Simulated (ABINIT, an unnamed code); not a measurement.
# Aluminum (Fm-3m): electron-phonon coupling, part 3 of 6

How strong is the electron-phonon coupling in Aluminum (Fm-3m)?

ABINIT 10.8.3; DFT PBE, scalar-relativistic, plane waves, PseudoDojo norm-conserving pseudopotentials.

So far. Step 3 (Relaxing the cell and atoms): The volume changes by -0.8 % in this run and stands -0.8 % from the first cell. The relaxed cell has a = 4.039 Å (conventional setting).

## (7) Interpolated phonon bands

anaddb transforms the dynamical matrices to force constants and back along the path; points of the mesh come back as solved, but for the sum rule and, in polar crystals, the LO-TO term at Γ; the rest is interpolation.

anaddb.abi reads:

```
ddb_filepath "all_DDB"
output_file "anaddb.abo"
outdata_prefix "anaddb"
ifcflag 1
ngqpt 4 4 4
nqshft 1
q1shft 0.0 0.0 0.0
asr 1
chneut 0
dipdip 0
dipquad 0
quadquad 0
enunit 0
eivec 0
nph1l 62
qph1l 
    0.0 0.0 0.0 1.0
    0.05 0.0 0.05 1.0
    0.1 0.0 0.1 1.0
    0.15 0.0 0.15 1.0
    0.2 0.0 0.2 1.0
    0.25 0.0 0.25 1.0
    0.3 0.0 0.3 1.0
    0.35 0.0 0.35 1.0
    0.4 0.0 0.4 1.0
    0.45 0.0 0.45 1.0
    0.5 0.0 0.5 1.0
    0.5125 0.025 0.5125 1.0
    0.525 0.05 0.525 1.0
    0.5375 0.075 0.5375 1.0
    0.55 0.1 0.55 1.0
    0.5625 0.125 0.5625 1.0
    0.575 0.15 0.575 1.0
    0.5875 0.175 0.5875 1.0
    0.6 0.2 0.6 1.0
    0.6125 0.225 0.6125 1.0
    0.625 0.25 0.625 1.0
    0.375 0.375 0.75 1.0
    0.3375 0.3375 0.675 1.0
    0.3 0.3 0.6 1.0
    0.2625 0.2625 0.525 1.0
    0.225 0.225 0.45 1.0
    0.1875 0.1875 0.375 1.0
    0.15 0.15 0.3 1.0
    0.1125 0.1125 0.225 1.0
    0.075 0.075 0.15 1.0
    0.0375 0.0375 0.075 1.0
    0.0 0.0 0.0 1.0
    0.05 0.05 0.05 1.0
    0.1 0.1 0.1 1.0
    0.15 0.15 0.15 1.0
    0.2 0.2 0.2 1.0
    0.25 0.25 0.25 1.0
    0.3 0.3 0.3 1.0
    0.35 0.35 0.35 1.0
    0.4 0.4 0.4 1.0
    0.45 0.45 0.45 1.0
    0.5 0.5 0.5 1.0
    0.5 0.475 0.525 1.0
    0.5 0.45 0.55 1.0
    0.5 0.425 0.575 1.0
    0.5 0.4 0.6 1.0
    0.5 0.375 0.625 1.0
    0.5 0.35 0.65 1.0
    0.5 0.325 0.675 1.0
    0.5 0.3 0.7 1.0
    0.5 0.275 0.725 1.0
    0.5 0.25 0.75 1.0
    0.5 0.225 0.725 1.0
    0.5 0.2 0.7 1.0
    0.5 0.175 0.675 1.0
    0.5 0.15 0.65 1.0
    0.5 0.125 0.625 1.0
    0.5 0.1 0.6 1.0
    0.5 0.075 0.575 1.0
    0.5 0.05 0.55 1.0
    0.5 0.025 0.525 1.0
    0.5 0.0 0.5 1.0
```

mrgddb.in reads:

```
all_DDB
merged
8
dfpt_gammao_DDB
dfpt_qo_DS1_DDB
dfpt_qo_DS2_DDB
dfpt_qo_DS3_DDB
dfpt_qo_DS4_DDB
dfpt_qo_DS5_DDB
dfpt_qo_DS6_DDB
dfpt_qo_DS7_DDB
```

The run is started by

```
mrgddb < mrgddb.in > mrgddb.log
OMP_NUM_THREADS=1 anaddb anaddb.abi > anaddb.log
```

Numbers of over 12 decimals in the logs are rounded to 6 here.

anaddb.abo, the main output file:

```text
[banners, grids, parts of the stress and lines that vanish by symmetry left out]
-outvars_anaddb: echo values of input variables ----------------------

 Flags :
[...]
Phonon wavevector (reduced coordinates) :  0.00000  0.00000  0.00000
 Phonon energies in Hartree :
[...]
Phonon frequencies in cm-1    :
-  0.000000E+00  0.000000E+00  0.000000E+00
[...]
Phonon wavevector (reduced coordinates) :  0.05000  0.00000  0.05000
 Phonon energies in Hartree :
[...]
Phonon frequencies in cm-1    :
-  3.397031E+01  3.397031E+01  5.275616E+01
[...]
Phonon wavevector (reduced coordinates) :  0.10000  0.00000  0.10000
 Phonon energies in Hartree :
[...]
Phonon frequencies in cm-1    :
-  6.530858E+01  6.530858E+01  1.025118E+02
[...]
Phonon wavevector (reduced coordinates) :  0.15000  0.00000  0.15000
 Phonon energies in Hartree :
[...]
Phonon frequencies in cm-1    :
-  9.268232E+01  9.268232E+01  1.475895E+02
[...]
Phonon wavevector (reduced coordinates) :  0.20000  0.00000  0.20000
 Phonon energies in Hartree :
[...]
Phonon frequencies in cm-1    :
-  1.164314E+02  1.164314E+02  1.880521E+02
  Phonon wavevector (reduced coordinates) :  0.25000  0.00000  0.25000
 Phonon energies in Hartree :
[...]
Phonon frequencies in cm-1    :
-  1.376689E+02  1.376689E+02  2.248744E+02
  Phonon wavevector (reduced coordinates) :  0.30000  0.00000  0.30000
 Phonon energies in Hartree :
[...]
Phonon frequencies in cm-1    :
-  1.568771E+02  1.568771E+02  2.585042E+02
  Phonon wavevector (reduced coordinates) :  0.35000  0.00000  0.35000
 Phonon energies in Hartree :
[...]
Phonon frequencies in cm-1    :
-  1.733538E+02  1.733538E+02  2.880066E+02
  Phonon wavevector (reduced coordinates) :  0.40000  0.00000  0.40000
 Phonon energies in Hartree :
[...]
Phonon frequencies in cm-1    :
-  1.858629E+02  1.858629E+02  3.113618E+02
  Phonon wavevector (reduced coordinates) :  0.45000  0.00000  0.45000
 Phonon energies in Hartree :
[...]
Phonon frequencies in cm-1    :
-  1.935313E+02  1.935313E+02  3.264006E+02
  Phonon wavevector (reduced coordinates) :  0.50000  0.00000  0.50000
 Phonon energies in Hartree :
[...]
Phonon frequencies in cm-1    :
-  1.960901E+02  1.960901E+02  3.315921E+02
  Phonon wavevector (reduced coordinates) :  0.51250  0.02500  0.51250
 Phonon energies in Hartree :
[...]
Phonon frequencies in cm-1    :
-  1.959549E+02  1.971340E+02  3.311853E+02
  Phonon wavevector (reduced coordinates) :  0.52500  0.05000  0.52500
 Phonon energies in Hartree :
[...]
Phonon frequencies in cm-1    :
-  1.955523E+02  2.001896E+02  3.299686E+02
  Phonon wavevector (reduced coordinates) :  0.53750  0.07500  0.53750
 Phonon energies in Hartree :
[...]
Phonon frequencies in cm-1    :
-  1.948912E+02  2.050422E+02  3.279524E+02
[...]
Phonon wavevector (reduced coordinates) :  0.50000  0.17500  0.67500
 Phonon energies in Hartree :
[...]
Phonon frequencies in cm-1    :
-  2.120659E+02  2.398227E+02  2.963085E+02
  Phonon wavevector (reduced coordinates) :  0.50000  0.15000  0.65000
 Phonon energies in Hartree :
[...]
Phonon frequencies in cm-1    :
-  2.096129E+02  2.306226E+02  3.047793E+02
  Phonon wavevector (reduced coordinates) :  0.50000  0.12500  0.62500
 Phonon energies in Hartree :
[...]
Phonon frequencies in cm-1    :
-  2.067268E+02  2.217996E+02  3.124398E+02
  Phonon wavevector (reduced coordinates) :  0.50000  0.10000  0.60000
 Phonon energies in Hartree :
[...]
Phonon frequencies in cm-1    :
-  2.036579E+02  2.136315E+02  3.190551E+02
  Phonon wavevector (reduced coordinates) :  0.50000  0.07500  0.57500
 Phonon energies in Hartree :
[...]
Phonon frequencies in cm-1    :
-  2.007258E+02  2.065142E+02  3.244185E+02
  Phonon wavevector (reduced coordinates) :  0.50000  0.05000  0.55000
 Phonon energies in Hartree :
[...]
Phonon frequencies in cm-1    :
-  1.982836E+02  2.009236E+02  3.283657E+02
  Phonon wavevector (reduced coordinates) :  0.50000  0.02500  0.52500
 Phonon energies in Hartree :
[...]
Phonon frequencies in cm-1    :
-  1.966599E+02  1.973313E+02  3.307798E+02
  Phonon wavevector (reduced coordinates) :  0.50000  0.00000  0.50000
 Phonon energies in Hartree :
[...]
Phonon frequencies in cm-1    :
-  1.960901E+02  1.960901E+02  3.315921E+02
-
```

Read from the output:

```
lowest frequency on the path : 0 cm⁻¹
```

Anaddb. The phonon branches at the labelled points (cm⁻¹):

| point | branch 1 | branch 2 | branch 3 |
| --- | --- | --- | --- |
| Γ | 0 | 0 | 0 |
| halfway | 138 | 138 | 225 |
| X | 196 | 196 | 332 |
| halfway | 193 | 219 | 322 |
| U | 184 | 260 | 294 |
| jump to K | 184 | 260 | 294 |
| halfway | 127 | 163 | 244 |
| Γ | 0 | 0 | 0 |
| halfway | 111 | 111 | 227 |
| L | 140 | 140 | 312 |
| halfway | 173 | 216 | 301 |
| W | 215 | 268 | 268 |
| halfway | 207 | 222 | 312 |
| X | 196 | 196 | 332 |

The phonon branches as a text plot (rows in cm⁻¹):

```
    325 |           ****                                      ***
    311 |         **    *                       ******       *
    297 |                **                    *      **    *
    283 |        *         ****               *         *  *
    269 |                  *   *                         **
    256 |       *        **                  *             *
    242 |               *   *   *                       *   *
    228 |      *                            *          *     *
    214 |              *     **  *                    *  ******
    200 |           ***                              *  *     ***
    187 |    **   **   ****    *           *           *
    173 |        *         **     **                * *
    159 |       *            ** *                  ***
    145 |   *                  *          *     ****
    131 |      *                **            **
    117 |    **                     *       **
    104 |  *                     ***     *
     90 |   *                              *
     76 |                         ***     *
     62 |  *                        **
     48 | *                             **
     35 | *                          *
     21 |                               *
      7 |*                            **
         Γ           X  U|K            Γ         L        W     X
```

All branches are real along the path.

## (8) Sums over the zone

Sums over the zone need many more wavevectors than were solved, so the interpolation is sampled on a dense mesh.

anaddb.abi reads:

```
ddb_filepath "all_DDB"
output_file "anaddb.abo"
outdata_prefix "anaddb"
ifcflag 1
ngqpt 4 4 4
nqshft 1
q1shft 0.0 0.0 0.0
asr 1
chneut 0
dipdip 0
dipquad 0
quadquad 0
prtdos 2
ng2qpt 19 19 19
dosdeltae 4.5563e-06
ntemper 11
temperinc 100.0
tempermin 0.0
```

The run is started by

```
OMP_NUM_THREADS=1 anaddb anaddb.abi > anaddb.log
```

anaddb.abo, the main output file:

```text
[banners, grids, parts of the stress and lines that vanish by symmetry left out]
-outvars_anaddb: echo values of input variables ----------------------

 Flags :
     ifcflag         1
 Miscellaneous information :
         asr         1
      chneut         0
 Interatomic Force Constants Inputs :
      dipdip         0
     dipquad         0
    quadquad         0
      ifcana         0
      ifcout         0
 Description of grid 1 :
        brav         1
       ngqpt         4         4         4
      nqshft         1
      q1shft
                     0.00000000E+00  0.00000000E+00  0.00000000E+00
 Phonon DOS information :
   dosdeltae  4.55630000E-06
    dossmear  4.55633525E-06
 Description of grid 2 (Fourier interp. or BZ sampling):
      ng2qpt        19        19        19
      ngrids         4
      q2shft         0.00000000E+00  0.00000000E+00  0.00000000E+00

================================================================================

 read the DDB information and perform some checks

  ==== Info on the Cryst% object ====
 Real(R)+Recip(G) space primitive vectors, cartesian coordinates (Bohr,Bohr^-1):
 R(1)=  0.0000000  3.8160460  3.8160460  G(1)= -0.1310257  0.1310257  0.1310257
 R(2)=  3.8160460  0.0000000  3.8160460  G(2)=  0.1310257 -0.1310257  0.1310257
 R(3)=  3.8160460  3.8160460  0.0000000  G(3)=  0.1310257  0.1310257 -0.1310257
 Unit cell volume ucvol=  1.1114011E+02 bohr^3
 Angles (23,13,12)=  6.00000000E+01  6.00000000E+01  6.00000000E+01 degrees
 Time-reversal symmetry is present
 Reduced atomic positions [iatom, xred, symbol]:
    1)    0.0000000  0.0000000  0.0000000  Al

 DDB file with 8 blocks has been read.

================================================================================

 Calculation of the interatomic forces

       Homogeneous q point set in the B.Z.
 Grid q points  :       64
  1)   0.00000000E+00  0.00000000E+00  0.00000000E+00
  2)   2.50000000E-01  0.00000000E+00  0.00000000E+00
  3)   5.00000000E-01  0.00000000E+00  0.00000000E+00
  4)  -2.50000000E-01  0.00000000E+00  0.00000000E+00
  5)   0.00000000E+00  2.50000000E-01  0.00000000E+00
  6)   2.50000000E-01  2.50000000E-01  0.00000000E+00
  7)   5.00000000E-01  2.50000000E-01  0.00000000E+00
  8)  -2.50000000E-01  2.50000000E-01  0.00000000E+00
  9)   0.00000000E+00  5.00000000E-01  0.00000000E+00
 10)   2.50000000E-01  5.00000000E-01  0.00000000E+00
 11)   5.00000000E-01  5.00000000E-01  0.00000000E+00
 12)  -2.50000000E-01  5.00000000E-01  0.00000000E+00
 13)   0.00000000E+00 -2.50000000E-01  0.00000000E+00
 14)   2.50000000E-01 -2.50000000E-01  0.00000000E+00
[...]
58)   2.50000000E-01  5.00000000E-01 -2.50000000E-01
 59)   5.00000000E-01  5.00000000E-01 -2.50000000E-01
 60)  -2.50000000E-01  5.00000000E-01 -2.50000000E-01
 61)   0.00000000E+00 -2.50000000E-01 -2.50000000E-01
 62)   2.50000000E-01 -2.50000000E-01 -2.50000000E-01
 63)   5.00000000E-01 -2.50000000E-01 -2.50000000E-01
 64)  -2.50000000E-01 -2.50000000E-01 -2.50000000E-01

 The interatomic forces have been obtained

================================================================================

 Calculation of phonon density of states

 Average speed of sound partial sums:     0.2039721388E-02 (at units)
-                                   =           4.4623 [km/s]

 Debye frequency from partial sums:     0.1653601704E-02 (Ha)
-                                 =     0.1088017654E+02 (THz)
-Debye temperature from partial sums:     0.5221661190E+03 (K)

 Average speed of sound:     0.2235046892E-02 (at units)
-                      =           4.8896 [km/s]

 Debye frequency from DOS:     0.1811952049E-02 (Ha)
-                        =     0.1192207176E+02 (THz)
-Debye temperature from DOS:     0.5721692032E+03 (K)

-
```

Read from the output:

| Property | Result |
| --- | --- |
| share of modes beyond 3i cm⁻¹ on the dense interpolated mesh | 0 |
| zero-point energy per atom | 38.82 meV |
| heat capacity at 300 K | 22.83 J/(mol atoms K) |
| vibrational entropy at 300 K | 27.26 J/(mol atoms K) |

The phonon density of states has structure finer than the step of the table below, so its rows give means over 20 cm⁻¹, whole bins alone (the curve runs from -30 to 362 cm⁻¹). Peaks (cm⁻¹: height): 194.0: 0.0220, 296.0: 0.0271.

Tetrahedra. Table of phonon density of states by wavenumber; means over each step:

| wavenumber (cm⁻¹) | phonon density of states (1/cm⁻¹/cell) |
| --- | --- |
| 0 | 1.5e-6 |
| 20 | 4.6e-5 |
| 40 | 3.4e-4 |
| 60 | 9.1e-4 |
| 80 | 0.00183 |
| 100 | 0.00337 |
| 120 | 0.00609 |
| 140 | 0.0135 |
| 160 | 0.0190 |
| 180 | 0.0211 |
| 200 | 0.0176 |
| 220 | 0.0105 |
| 240 | 0.0102 |
| 260 | 0.00833 |
| 280 | 0.0149 |
| 300 | 0.0197 |
| 320 | 0.00271 |
| 340 | 1.7e-5 |

Harmonic thermodynamic functions per atom, summed over the density of states scaled to three modes an atom; melting is ignored. Thermodynamic functions:

| T (K) | F_vib (meV/atom) | S (J/mol-atom/K) | C_V (J/mol-atom/K) |
| --- | --- | --- | --- |
| 0 | 38.82 | 0 | 0 |
| 50 | 38.69 | 1.162 | 3.638 |
| 100 | 36.79 | 6.608 | 12.69 |
| 200 | 23.58 | 18.42 | 20.55 |
| 300 | -0.32 | 27.26 | 22.83 |
| 400 | -32.2 | 33.97 | 23.72 |
| 500 | -70.27 | 39.31 | 24.15 |
| 600 | -113.4 | 43.74 | 24.39 |
| 700 | -160.7 | 47.51 | 24.53 |
| 800 | -211.7 | 50.79 | 24.63 |
| 900 | -265.9 | 53.7 | 24.69 |
| 1000 | -322.9 | 56.3 | 24.74 |

At 300 K the heat capacity has reached 92 % of the Dulong-Petit value.

## (9) Levels on a dense mesh

The coupling is a sum over pairs of states at the Fermi level and needs a much denser mesh than the density does.

nscf.abi reads:

```
# bands on a dense mesh
iscf -2
getden_filepath "gso_DEN"
tolwfr 1.0d-16
nbdbuf 2
prtwf 1

# basis, mesh and filling
ecut 16.0
ngkpt 24 24 24
nshiftk 1
shiftk 0.0 0.0 0.0
istwfk *1
occopt 7
tsmear 0.01
nband 6
nstep 100
diemac 1000000.0
prtebands 0
prtgsr 0

# cell and atoms
acell 5.396704028 5.396704028 5.396704028
rprim 
    0.0 0.7071067812 0.7071067812
    0.7071067812 0.0 0.7071067812
    0.7071067812 0.7071067812 0.0
ntypat 1
znucl 13
natom 1
typat 1
xred 
    0.0 0.0 0.0
pp_dirpath "./pseudo"
pseudos "Al.upf"
```

The run is started by

```
OMP_NUM_THREADS=1 mpirun -n 2 abinit nscf.abi > nscf.log
```

nscf.abo, the main output file:

```text
[banners, grids, parts of the stress and lines that vanish by symmetry left out]
- input  file    -> nscf.abi
- output file    -> nscf.abo
- root for input  files -> nscfi
[...]
Symmetries : space group Fm -3 m (#225); Bravais cF (face-center cubic)
[...]
mpw =         348          nfft =        8000          nkpt =         413
[...]
== DATASET  1 ==================================================================
[...]
cutoff_energies: {ecut:  16.0, pawecutdg:  -1.0, }
[...]
-outvars: echo values of variables after computation
            acell      5.3967040280E+00  5.3967040280E+00  5.3967040280E+00 Bohr
================================================================================
```

[end of part 3 of 6]

[Host names and launcher messages were left out of these logs when they were recorded.]

[Logs are printed without paths, hosts, clocks, repeated set-up lines and the standing remarks that a program may print on its own settings, such as how far it seeks lower states.]

[Hosts, paths, dates, database ids (printed as entryN), source tags and the programs' standing remarks are cut or masked in the printed files.]
